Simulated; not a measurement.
## H_Al in AlH3 (R-3c), charge 0

Wanted: the geometry of H_Al at charge 0 in AlH3 (R-3c), and the states that it brings. We take a cell of 64 host atoms with 1 Al taken out and 1 H put in.

Program: an electronic-structure code. Level of theory: plane-wave PAW DFT, LDA; relaxation and single points of a defect supercell. Results are calculated unless marked as measured.

## 1. The structure

The cell holds 64 atoms: 15 Al and 49 H. Cell: a = 9.236 Å, b = 9.236 Å, c = 9.236 Å, α = 55.4°, β = 55.4°, γ = 55.4°. It derives from AlH3 (space group R-3c). Nearest the centre at fractional (0.500, 0.500, 0.500): H58 at 0.00 Å, H56 at 1.71 Å, H13 at 1.71 Å, H23 at 1.71 Å, H38 at 1.71 Å, H28 at 1.71 Å, H43 at 1.71 Å, H39 at 3.04 Å.

As a file:

```xyz
64
Lattice="4.2944 2.4794 7.7916 -4.2944 2.4794 7.7916 0.0000 -4.9587 7.7916" Properties=species:S:1:pos:R:3 pbc="T T T"
Al    0.0000    0.0000    5.8437
Al    0.0000    0.0000    0.0000
H    -0.7360    1.2045    4.8698
H     1.4112    0.0352    4.8698
H     0.6751    1.2397    6.8177
H    -1.4112   -0.0352    6.8177
H     0.7360   -1.2045    6.8177
H    -0.6751   -1.2397    4.8698
Al    0.0000   -2.4794    9.7396
Al    0.0000   -2.4794    3.8958
H    -0.7360   -1.2748    8.7656
H     1.4112   -2.4442    8.7656
H     0.6751   -1.2397   10.7135
H    -1.4112   -2.5145   10.7135
H     0.7360   -3.6839   10.7135
H    -0.6751   -3.7190    8.7656
Al   -2.1472    1.2397    9.7396
Al   -2.1472    1.2397    3.8958
H    -2.8832    2.4442    8.7656
H    -0.7360    1.2748    8.7656
H    -1.4720    2.4794   10.7135
H    -3.5584    1.2045   10.7135
H    -1.4112    0.0352   10.7135
H    -2.8223    0.0000    8.7656
Al   -2.1472   -1.2397   13.6354
Al   -2.1472   -1.2397    7.7916
H    -2.8832   -0.0352   12.6614
H    -0.7360   -1.2045   12.6614
H    -1.4720    0.0000   14.6093
H    -3.5584   -1.2748   14.6093
H    -1.4112   -2.4442   14.6093
H    -2.8223   -2.4794   12.6614
Al    2.1472    1.2397    9.7396
Al    2.1472    1.2397    3.8958
H     1.4112    2.4442    8.7656
H     3.5584    1.2748    8.7656
H     2.8223    2.4794   10.7135
H     0.7360    1.2045   10.7135
H     2.8832    0.0352   10.7135
H     1.4720    0.0000    8.7656
Al    2.1472   -1.2397   13.6354
Al    2.1472   -1.2397    7.7916
H     1.4112   -0.0352   12.6614
H     3.5584   -1.2045   12.6614
H     2.8223    0.0000   14.6093
H     0.7360   -1.2748   14.6093
H     2.8832   -2.4442   14.6093
H     1.4720   -2.4794   12.6614
Al    0.0000    2.4794   13.6354
Al    0.0000    2.4794    7.7916
H    -0.7360    3.6839   12.6614
H     1.4112    2.5145   12.6614
H     0.6751    3.7190   14.6093
H    -1.4112    2.4442   14.6093
H     0.7360    1.2748   14.6093
H    -0.6751    1.2397   12.6614
Al    0.0000    0.0000   17.5312
H     0.0000    0.0000   11.6875
H    -0.7360    1.2045   16.5572
H     1.4112    0.0352   16.5572
H     0.6751    1.2397   18.5052
H    -1.4112   -0.0352   18.5052
H     0.7360   -1.2045   18.5052
H    -0.6751   -1.2397   16.5572
```

Known beforehand: the electronic dielectric constant, (5.15, 5.15, 5.35), and the static one, (11.67, 11.67, 14.54), computed on the host (DFPT, LDA).

The cell's shortest repeat is 8.6 Å.

## 2. Relaxing the atoms, LDA

Random displacements of about 0.03 Å break the site symmetry at the start, so that the relaxation can reach a distorted minimum if there is one. Forces are taken at the zone centre alone.

A first try with fixed occupations did not converge (60 cycles in all, 7.6 s). This run has a Fermi–Dirac width of 0.01 eV.

Contents of q0.relax_smeared/input.yaml:

```yaml
crystal:
  lattice:
    - [2.14718722, 1.23967914, 3.89582123]
    - [-2.14718722, 1.23967914, 3.89582123]
    - [0.0, -2.47935823, 3.89582125]
  atoms:
    - { symbol: Al, position: [0.5, 0.5, 0.5] }
    - { symbol: Al, position: [0.0, 0.0, 0.0] }
    - { symbol: H, position: [0.40721507, 0.75, 0.09278493] }
    - { symbol: H, position: [0.75, 0.09278493, 0.40721507] }
    - { symbol: H, position: [0.90721507, 0.59278493, 0.25] }
    - { symbol: H, position: [0.25, 0.90721507, 0.59278493] }
    - { symbol: H, position: [0.59278493, 0.25, 0.90721507] }
    - { symbol: H, position: [0.09278493, 0.40721507, 0.75] }
  supercell: [2, 2, 2]
  defects: [{ substitution: { at: 57, symbol: H } }]
basis:
  ecutwfc: 420
  xc_grid: 2
hamiltonian:
  xc: lda
kpoints:
  mp_grid: { grid: [1, 1, 1] }
scf:
  occupations: { method: fermi_dirac, width: 0.01 }
  max_iter: 60
output:
  forces: true
  charged_corrections:
    epsilon: [5.15, 5.15, 5.35]
    static_epsilon: [11.67, 11.67, 14.54]
relax:
  f_tol: 0.02
  max_steps: 80
  random_displacement: { amplitude: 0.03, seed: 6344 }
checkpoint:
  write: "../q0.relax_smeared.run"
  compress: false
  write_wavefunctions: true
  write_every: 100000
```

Launch:

```bash
$ dft run input.yaml --threads 2 --pin off --max-ram 3768MiB --backend cpu --events-out ev --progress --plain --runs-dir out
```

Numbers of over 12 decimals in the logs are rounded to 6 here.

The log of the run:

```text
[... repeated set-up lines and file paths are left out, and long positions are rounded to six places ...]
Engine: dft, aarch64-unknown-linux-gnu
Pseudopotentials: kind: paw
Pseudopotential: Al, paw, valence charge 3, recommended cutoff 420 eV (normal), Al.paw
Pseudopotential: H, paw, valence charge 1, recommended cutoff 420 eV (normal), H.paw
Functional definition: SPW92
  exchange = slater_x
  correlation = pw_c
Crystal: 64 atoms, lattice volume = 497.759 Å³
Basis set: ecut = 420 eV, 9777 PW (Γ), exchange–correlation on 128×128×128 points (8 copies of the dense FFT grid, shifted against one another)
Bands: 111, of which v1, the nominal top of the filled ones, is band 47 counted from 1 (46 counted from 0)
Symmetry: 1 space group operations
k-points: 1
Non-local potential: Al, projectors of the file, l = 0: 2, l = 1: 2, l = 2: 1
Non-local potential: H, projectors of the file, l = 0: 2, l = 1: 1
PAW form: soft (Blöchl's): semilocal exchange-correlation on the pseudo side does not see the compensation charge
PAW frozen core: Al, regenerated for the run's functional, and the local potential with it (the file was generated under x = pbe(κ = 0.804, μ = 0.219515), c = pbe(β = 0.066725))
PAW one-centre angular grid: Al, 110 points (default); XC on 64 Gauss nodes
PAW one-centre angular grid: H, 110 points (default); XC on 64 Gauss nodes
Initial density: superposition of atomic densities (neutral atoms: chi_scale 0, normalization atom), corrected by the library's trained network
Initial wavefunctions: pseudopotential atomic-orbital guess
Functional: x = slater, c = lda
SCF iter   1: F=—  HF=-8450.838102 eV  |F-HF|=—  |Δ(HF+E_count)|=         —  Δρ=1.69e-2  dr2=2.71e0  ethr=1.77e-3  ⟨swp⟩=6.0  Hψ=547  notcnv=0  defer=47
preconditioner: auto → Resta (q_TF=auto, 2.067 Å⁻¹)  ε∞=3.1  [insulator: Δε(μ)=0.058 eV  Ē_g=11.243 eV  σ=0.010 eV  W_gap=0.90  n_scr=70 (ndim 8)  ℏωp=16.1 eV  f_vac=0.000  D(μ)=19.66/eV (n_scr^D=168)  ε∞_Penn≈3.1]
SCF iter   2: F=—  HF=-8450.369115 eV  |F-HF|=—  |Δ(HF+E_count)|=   4.69e-1  Δρ=1.18e-2  dr2=1.37e0  ethr=1.77e-3  ⟨swp⟩=1.0  Hψ=128  notcnv=0  defer=50
SCF iter   3: F=—  HF=-8450.301384 eV  |F-HF|=—  |Δ(HF+E_count)|=   6.77e-2  Δρ=9.20e-3  dr2=9.24e-1  ethr=1.45e-3  ⟨swp⟩=2.0  Hψ=58  notcnv=0  defer=50
SCF iter   4: F=—  HF=-8450.215137 eV  |F-HF|=—  |Δ(HF+E_count)|=   8.62e-2  Δρ=5.65e-3  dr2=3.44e-1  ethr=9.82e-4  ⟨swp⟩=1.0  Hψ=128  notcnv=0  defer=56
SCF iter   5: F=—  HF=-8450.217343 eV  |F-HF|=—  |Δ(HF+E_count)|=   2.21e-3  Δρ=6.88e-3  dr2=5.13e-1  ethr=3.66e-4  ⟨swp⟩=1.0  Hψ=55  notcnv=0  defer=56
SCF iter   6: F=—  HF=-8450.203276 eV  |F-HF|=—  |Δ(HF+E_count)|=   1.41e-2  Δρ=3.96e-3  dr2=1.70e-1  ethr=3.66e-4  ⟨swp⟩=1.0  Hψ=55  notcnv=0  defer=56
SCF iter   7: F=—  HF=-8450.198164 eV  |F-HF|=—  |Δ(HF+E_count)|=   5.11e-3  Δρ=5.70e-4  dr2=4.06e-3  ethr=1.81e-4  ⟨swp⟩=1.0  Hψ=55  notcnv=0  defer=56
SCF iter   8: F=—  HF=-8450.198203 eV  |F-HF|=—  |Δ(HF+E_count)|=   3.84e-5  Δρ=1.30e-4  dr2=1.75e-4  ethr=4.32e-6  ⟨swp⟩=1.0  Hψ=55  notcnv=0  defer=56
SCF iter   9: F=—  HF=-8450.198183 eV  |F-HF|=—  |Δ(HF+E_count)|=   1.96e-5  Δρ=7.91e-5  dr2=5.18e-5  ethr=1.86e-7  ⟨swp⟩=2.0  Hψ=56  notcnv=0  defer=56
SCF iter  10: F=—  HF=-8450.198181 eV  |F-HF|=—  |Δ(HF+E_count)|=   1.85e-6  Δρ=5.17e-5  dr2=2.36e-5  ethr=5.51e-8  ⟨swp⟩=1.0  Hψ=55  notcnv=0  defer=56
SCF iter  11: F=-8450.198178 eV  HF=-8450.198180 eV  |F-HF|=2.37e-6  |Δ(HF+E_count)|=   5.70e-7  Δρ=1.94e-5  dr2=2.99e-6  ethr=1.06e-8  ⟨swp⟩=2.0  Hψ=207  notcnv=0
SCF 1 converged in 11 iterations: F = -8450.198178 eV  dr2 = 2.99e-6
  greatest PAW one-centre occupation: 0.397 electrons in one spin orbital (limit 2), on the Al atom at site 48 (counted from 0), in its partial waves of l = 0
relax step   1: F+E_penalty+E_count = -8450.19817812 eV  Δ(F+E_penalty+E_count) = +0.000e0 eV  max|allowed force component| = 5.878e-1 eV/Å  Δτ_max = 0.0000 Å  (11 SCF iters, dr2 threshold 1.00e-5 eV, accepted)
[... the SCF cycles and remarks between the steps are left out from here to the last step ...]
relax step   2: F+E_penalty+E_count = -8450.99005256 eV  Δ(F+E_penalty+E_count) = -7.919e-1 eV  max|allowed force component| = 4.602e-1 eV/Å  Δτ_max = 0.1949 Å  (8 SCF iters, dr2 threshold 2.16e-5 eV, accepted)
relax step   3: F+E_penalty+E_count = -8451.46890794 eV  Δ(F+E_penalty+E_count) = -4.789e-1 eV  max|allowed force component| = 1.250e0 eV/Å  Δτ_max = 0.1961 Å  (10 SCF iters, dr2 threshold 1.32e-5 eV, accepted)
relax step   4: F+E_penalty+E_count = -8451.86072256 eV  Δ(F+E_penalty+E_count) = -3.918e-1 eV  max|allowed force component| = 1.295e0 eV/Å  Δτ_max = 0.1954 Å  (9 SCF iters, dr2 threshold 1.00e-4 eV, accepted)
relax step   5: F+E_penalty+E_count = -8452.21872948 eV  Δ(F+E_penalty+E_count) = -3.580e-1 eV  max|allowed force component| = 9.073e-1 eV/Å  Δτ_max = 0.1975 Å  (8 SCF iters, dr2 threshold 1.00e-4 eV, accepted)
relax step   6: F+E_penalty+E_count = -8452.58687174 eV  Δ(F+E_penalty+E_count) = -3.681e-1 eV  max|allowed force component| = 7.047e-1 eV/Å  Δτ_max = 0.1949 Å  (6 SCF iters, dr2 threshold 1.00e-4 eV, accepted)
relax step   7: F+E_penalty+E_count = -8452.94530643 eV  Δ(F+E_penalty+E_count) = -3.584e-1 eV  max|allowed force component| = 5.563e-1 eV/Å  Δτ_max = 0.1945 Å  (6 SCF iters, dr2 threshold 1.00e-4 eV, accepted)
relax step   8: F+E_penalty+E_count = -8453.21194442 eV  Δ(F+E_penalty+E_count) = -2.666e-1 eV  max|allowed force component| = 8.189e-1 eV/Å  Δτ_max = 0.1959 Å  (6 SCF iters, dr2 threshold 1.00e-4 eV, accepted)
relax step   9: F+E_penalty+E_count = -8453.55784778 eV  Δ(F+E_penalty+E_count) = -3.459e-1 eV  max|allowed force component| = 1.376e0 eV/Å  Δτ_max = 0.1950 Å  (5 SCF iters, dr2 threshold 1.00e-4 eV, accepted)
relax step  10: F+E_penalty+E_count = -8454.11281220 eV  Δ(F+E_penalty+E_count) = -5.550e-1 eV  max|allowed force component| = 2.017e0 eV/Å  Δτ_max = 0.1971 Å  (5 SCF iters, dr2 threshold 1.00e-4 eV, accepted)
relax step  11: F+E_penalty+E_count = -8454.75943986 eV  Δ(F+E_penalty+E_count) = -6.466e-1 eV  max|allowed force component| = 1.480e0 eV/Å  Δτ_max = 0.1948 Å  (5 SCF iters, dr2 threshold 1.00e-4 eV, accepted)
relax step  12: F+E_penalty+E_count = -8455.20650032 eV  Δ(F+E_penalty+E_count) = -4.471e-1 eV  max|allowed force component| = 2.333e0 eV/Å  Δτ_max = 0.1991 Å  (4 SCF iters, dr2 threshold 1.00e-4 eV, accepted)
relax step  13: F+E_penalty+E_count = -8455.63581171 eV  Δ(F+E_penalty+E_count) = -4.293e-1 eV  max|allowed force component| = 4.717e-1 eV/Å  Δτ_max = 0.1949 Å  (4 SCF iters, dr2 threshold 1.00e-4 eV, accepted)
[...]
relax step  18: F+E_penalty+E_count = -8455.99260897 eV  Δ(F+E_penalty+E_count) = -3.643e-2 eV  max|allowed force component| = 3.533e-1 eV/Å  Δτ_max = 0.2000 Å  (5 SCF iters, dr2 threshold 1.84e-5 eV, accepted)
relax step  19: F+E_penalty+E_count = -8456.00895578 eV  Δ(F+E_penalty+E_count) = -1.635e-2 eV  max|allowed force component| = 8.483e-1 eV/Å  Δτ_max = 0.1955 Å  (4 SCF iters, dr2 threshold 9.71e-5 eV, accepted)
relax step  20: F+E_penalty+E_count = -8456.03806258 eV  Δ(F+E_penalty+E_count) = -2.911e-2 eV  max|allowed force component| = 2.601e-1 eV/Å  Δτ_max = 0.0662 Å  (4 SCF iters, dr2 threshold 1.00e-4 eV, accepted)
relax step  21: F+E_penalty+E_count = -8456.00146511 eV  Δ(F+E_penalty+E_count) = +3.660e-2 eV  max|allowed force component| = 3.104e-1 eV/Å  Δτ_max = 0.2000 Å  (5 SCF iters, dr2 threshold 6.36e-6 eV, rejected (line search))
relax step  22: F+E_penalty+E_count = -8456.05408849 eV  Δ(F+E_penalty+E_count) = -1.603e-2 eV  max|allowed force component| = 8.870e-2 eV/Å  Δτ_max = 0.0769 Å  (6 SCF iters, accepted)
relax step  23: F+E_penalty+E_count = -8456.06199230 eV  Δ(F+E_penalty+E_count) = -7.904e-3 eV  max|allowed force component| = 1.759e-1 eV/Å  Δτ_max = 0.1000 Å  (5 SCF iters, dr2 threshold 7.40e-7 eV, accepted)
relax step  24: F+E_penalty+E_count = -8456.06907364 eV  Δ(F+E_penalty+E_count) = -7.081e-3 eV  max|allowed force component| = 4.218e-1 eV/Å  Δτ_max = 0.0992 Å  (5 SCF iters, dr2 threshold 3.60e-6 eV, accepted)
relax step  25: F+E_penalty+E_count = -8456.09449418 eV  Δ(F+E_penalty+E_count) = -2.542e-2 eV  max|allowed force component| = 2.120e-1 eV/Å  Δτ_max = 0.2000 Å  (4 SCF iters, dr2 threshold 1.00e-4 eV, accepted)
relax step  26: F+E_penalty+E_count = -8456.11393494 eV  Δ(F+E_penalty+E_count) = -1.944e-2 eV  max|allowed force component| = 3.363e-1 eV/Å  Δτ_max = 0.1011 Å  (4 SCF iters, dr2 threshold 1.14e-5 eV, accepted)
relax step  27: F+E_penalty+E_count = -8456.09235070 eV  Δ(F+E_penalty+E_count) = +2.158e-2 eV  max|allowed force component| = 1.167e0 eV/Å  Δτ_max = 0.1547 Å  (4 SCF iters, dr2 threshold 2.86e-5 eV, rejected (line search))
relax step  28: F+E_penalty+E_count = -8456.12495508 eV  Δ(F+E_penalty+E_count) = -1.102e-2 eV  max|allowed force component| = 1.744e-1 eV/Å  Δτ_max = 0.0773 Å  (6 SCF iters, accepted)
relax step  29: F+E_penalty+E_count = -8456.13236971 eV  Δ(F+E_penalty+E_count) = -7.415e-3 eV  max|allowed force component| = 3.583e-2 eV/Å  Δτ_max = 0.0979 Å  (4 SCF iters, dr2 threshold 8.18e-6 eV, accepted)
relax step  30: F+E_penalty+E_count = -8456.13345376 eV  Δ(F+E_penalty+E_count) = -1.084e-3 eV  max|allowed force component| = 1.732e-1 eV/Å  Δτ_max = 0.1246 Å  (6 SCF iters, accepted)
relax step  31: F+E_penalty+E_count = -8456.00131335 eV  Δ(F+E_penalty+E_count) = +1.321e-1 eV  max|allowed force component| = 5.353e-1 eV/Å  Δτ_max = 0.1732 Å  (5 SCF iters, dr2 threshold 1.87e-6 eV, rejected (line search))
relax step  32: F+E_penalty+E_count = -8456.13562204 eV  Δ(F+E_penalty+E_count) = -2.168e-3 eV  max|allowed force component| = 5.074e-2 eV/Å  Δτ_max = 0.0610 Å  (6 SCF iters, accepted)
relax step  33: F+E_penalty+E_count = -8456.13636020 eV  Δ(F+E_penalty+E_count) = -7.382e-4 eV  max|allowed force component| = 3.224e-2 eV/Å  Δτ_max = 0.0274 Å  (5 SCF iters, accepted)
SCF iter   1: F=—  HF=-8456.136703 eV  |F-HF|=—  |Δ(HF+E_count)|=         —  Δρ=6.22e-4  dr2=1.17e-3  ethr=6.17e-6  ⟨swp⟩=5.0  Hψ=316  notcnv=0  defer=52
SCF iter   2: F=—  HF=-8456.136441 eV  |F-HF|=—  |Δ(HF+E_count)|=   2.62e-4  Δρ=2.79e-4  dr2=2.30e-4  ethr=1.24e-6  ⟨swp⟩=2.0  Hψ=129  notcnv=0  defer=52
SCF iter   3: F=—  HF=-8456.136382 eV  |F-HF|=—  |Δ(HF+E_count)|=   5.88e-5  Δρ=2.54e-5  dr2=2.60e-6  ethr=2.45e-7  ⟨swp⟩=2.0  Hψ=101  notcnv=0  defer=52
SCF iter   4: F=—  HF=-8456.136561 eV  |F-HF|=—  |Δ(HF+E_count)|=   1.79e-4  Δρ=3.21e-6  dr2=7.38e-8  ethr=1.06e-10  ⟨swp⟩=2.0  Hψ=264  notcnv=0
SCF iter   5: F=-8456.136561 eV  HF=-8456.136561 eV  |F-HF|=3.77e-10  |Δ(HF+E_count)|=  1.27e-10  Δρ=6.60e-7  dr2=3.07e-9  ethr=7.85e-11  ⟨swp⟩=2.0  Hψ=232  notcnv=0
SCF 34 converged in 5 iterations: F = -8456.136561 eV  dr2 = 3.07e-9
relax step  34: F+E_penalty+E_count = -8456.13656065 eV  Δ(F+E_penalty+E_count) = -2.004e-4 eV  max|allowed force component| = 7.257e-3 eV/Å  Δτ_max = 0.0233 Å  (5 SCF iters, accepted)
NSCF: frozen V_eff on 1 k-points
the band table was solved once a step of the walk had ended and its energy, with any forces and stress, was formed, with the checks that follow a solve (659 applications of the Hamiltonian). They found nothing against the state; [...]
SCF converged after 5 iterations
Free energy (F): -8456.136561 eV
Harris-Foulkes:  -8456.136561 eV  (|F-HF|=3.77e-10)
Internal energy: -8456.136561 eV  (E = F + TS)
E sigma→0 (E₀):  -8456.136561 eV
Fermi energy:    2.799104 eV
--- Per-component energies (eV) ---
  E_band       = -181.577279
  E_kinetic    = 1031.655931
  E_local      = -678.124100  (includes V_loc(G=0)·N_el)
  E_nonlocal   = 223.519447
  E_hartree    = 170.759707
  E_xc         = -1027.175135
  E_vxc        = -1010.890562  (∫ρ·V_xc dr)
  E_paw        = -6671.915026  (= ΣΔE_a)
  E_vpaw       = -89.197049  (= ΣTr[D̂ρ^β])
  E_aug_tail   = -0.060481  (compensation charges beyond the density's cutoff)
  E_ewald      = -1505.632652
  E_core_change = 0.835748  (= ΣΔE_core)
  E_smearing   = -0.000000  (= −TS)
  E_closure    = -0.000000  (closes the sum)
  Σ components = -8456.136561   (vs F -8456.136561, Δ=0.00e0)
--- Forces (eV/Å), atoms counted from 1 ---
  atom   1  Al     0.00020918     0.00184993    -0.00059306
  atom   2  Al    -0.00203641     0.00059982    -0.00091296
  [... 10 atoms left out ...]
  atom  13  H     -0.00296653     0.00257128     0.00004261
  [... 9 atoms left out ...]
  atom  23  H     -0.00500428    -0.00166250     0.00472575
  [... 3 atoms left out ...]
  atom  27  H      0.00227712    -0.00010377     0.00157763
  atom  28  H      0.00037733    -0.00171353    -0.00056822
  [... 9 atoms left out ...]
  atom  38  H      0.00087973    -0.00145621    -0.00253744
  atom  39  H      0.00139665    -0.00085445     0.00069557
  [... 3 atoms left out ...]
  atom  43  H      0.00032199    -0.00038857     0.00049395
  [... 8 atoms left out ...]
  atom  52  H     -0.00059252    -0.00138347     0.00055610
  [... 3 atoms left out ...]
  atom  56  H     -0.00016106    -0.00033289    -0.00003610
  [... 1 atom left out ...]
  atom  58  H      0.00682520    -0.00080083    -0.00485417
  [... 6 atoms left out ...]
  max |Σ_I F_I| component: 1.10e-5 eV/Å
--- Band table (eV) ---
  k-point 0: bands = ["-7.9279", "-6.1168", "-5.9712", "-5.6225", [... 103 left out ...] "12.9621", "13.1900", "13.2123", "13.3138"]
--- Relaxed structure (34 steps of the walk, 31 accepted, 0 SCFs on fresh bases) ---
  F+E_penalty+E_count = -8456.13656065 eV   max|allowed force component| = 7.257e-3 eV/Å
  atoms:
    - { symbol: Al, position: [0.259276, 0.245651, 0.246584] }
    - { symbol: Al, position: [0.001482, -0.000256, 0.014470] }
    [... 10 atoms left out ...]
    - { symbol: H, position: [0.461361, 0.280164, 0.621382] }
    [... 9 atoms left out ...]
    - { symbol: H, position: [0.281545, 0.624337, 0.476599] }
    [... 3 atoms left out ...]
    - { symbol: H, position: [0.208173, 0.875757, 0.547307] }
    - { symbol: H, position: [0.430996, 0.571796, 0.640422] }
    [... 9 atoms left out ...]
    - { symbol: H, position: [0.624370, 0.462877, 0.282315] }
    - { symbol: H, position: [0.802016, 0.117211, 0.456048] }
    [... 3 atoms left out ...]
    - { symbol: H, position: [0.359674, 0.518041, 0.725563] }
    [... 8 atoms left out ...]
    - { symbol: H, position: [0.892891, 0.543819, 0.197715] }
    [... 3 atoms left out ...]
    - { symbol: H, position: [0.556505, 0.696338, 0.386354] }
    [... 1 atom left out ...]
    - { symbol: H, position: [0.382514, 0.559529, 0.424202] }
    [... 6 atoms left out ...]
```

Wall time 63 s (2 threads of Arm Neoverse V2, shared host); peak memory 0.49 GiB; 2 min of CPU time.

Relaxation path (22 of 34):

| step | energy less that of the first step (eV) | largest force component (eV/Å) |
| --- | --- | --- |
| 1 | 0.0000 | 0.5878 |
| 3 | -1.2707 | 1.2499 |
| 4 | -1.6625 | 1.2947 |
| 6 | -2.3887 | 0.7047 |
| 7 | -2.7471 | 0.5563 |
| 9 | -3.3597 | 1.3760 |
| 10 | -3.9146 | 2.0174 |
| 12 | -5.0083 | 2.3326 |
| 14 | -5.6168 | 0.4771 |
| 15 | -5.6895 | 0.5112 |
| 17 | -5.7580 | 0.2472 |
| 18 | -5.7944 | 0.3533 |
| 20 | -5.8399 | 0.2601 |
| 21 | -5.8033 | 0.3104 |
| 23 | -5.8638 | 0.1759 |
| 25 | -5.8963 | 0.2120 |
| 26 | -5.9158 | 0.3363 |
| 28 | -5.9268 | 0.1744 |
| 29 | -5.9342 | 0.0358 |
| 31 | -5.8031 | 0.5353 |
| 32 | -5.9374 | 0.0507 |
| 34 | -5.9384 | 0.0073 |

Relaxation steps 21, 27, 31 were tried and not accepted.

The atoms that moved most (Å, from the sites as typed, ahead of the random displacement, the mean shift of all atoms taken out):

| atom | dx | dy | dz | length |
| --- | --- | --- | --- | --- |
| H43 | -2.092 | -1.385 | -0.172 | 2.515 |
| H58 | -0.761 | 0.233 | -1.045 | 1.313 |
| H28 | 0.131 | 0.516 | 0.140 | 0.551 |
| Al41 | 0.161 | -0.201 | 0.151 | 0.299 |
| H47 | -0.011 | -0.198 | 0.128 | 0.236 |
| Al25 | -0.140 | 0.005 | 0.163 | 0.215 |
| H12 | 0.086 | -0.109 | -0.109 | 0.177 |
| H19 | 0.092 | 0.142 | -0.042 | 0.174 |

The largest force component ends at 0.0073 eV/Å, within the tolerance of 0.02 eV/Å. The energy fell by 5.94 eV, counted from the randomly displaced start.

Neighbours of H58 at the end:

| atom | distance (Å) |
| --- | --- |
| H23 | 0.803 |
| H38 | 1.801 |
| Al17 | 2.021 |
| H13 | 2.131 |
| H20 | 2.170 |
| H21 | 2.313 |
| H56 | 2.338 |
| H28 | 2.352 |

Among the atoms that came to bonding distance: H23–H58 0.80 Å (from 1.71); H43–H28 0.80 Å (from 2.44).

(Continued in part 2 of 2.)

[Logs are printed without paths, hosts, clocks, repeated set-up lines and the standing remarks that a program may print on its own settings, such as how far it seeks lower states.]

[Hosts, paths, dates, database ids (printed as entryN), source tags and the programs' standing remarks are cut or masked in the printed files.]

[A defect's name tells the site on which it was built; relaxed atoms can leave that site.]

[For some hosts the program warned that the k-mesh of the response run may be too coarse for force constants and the static dielectric constant; such warnings are not shown here.]
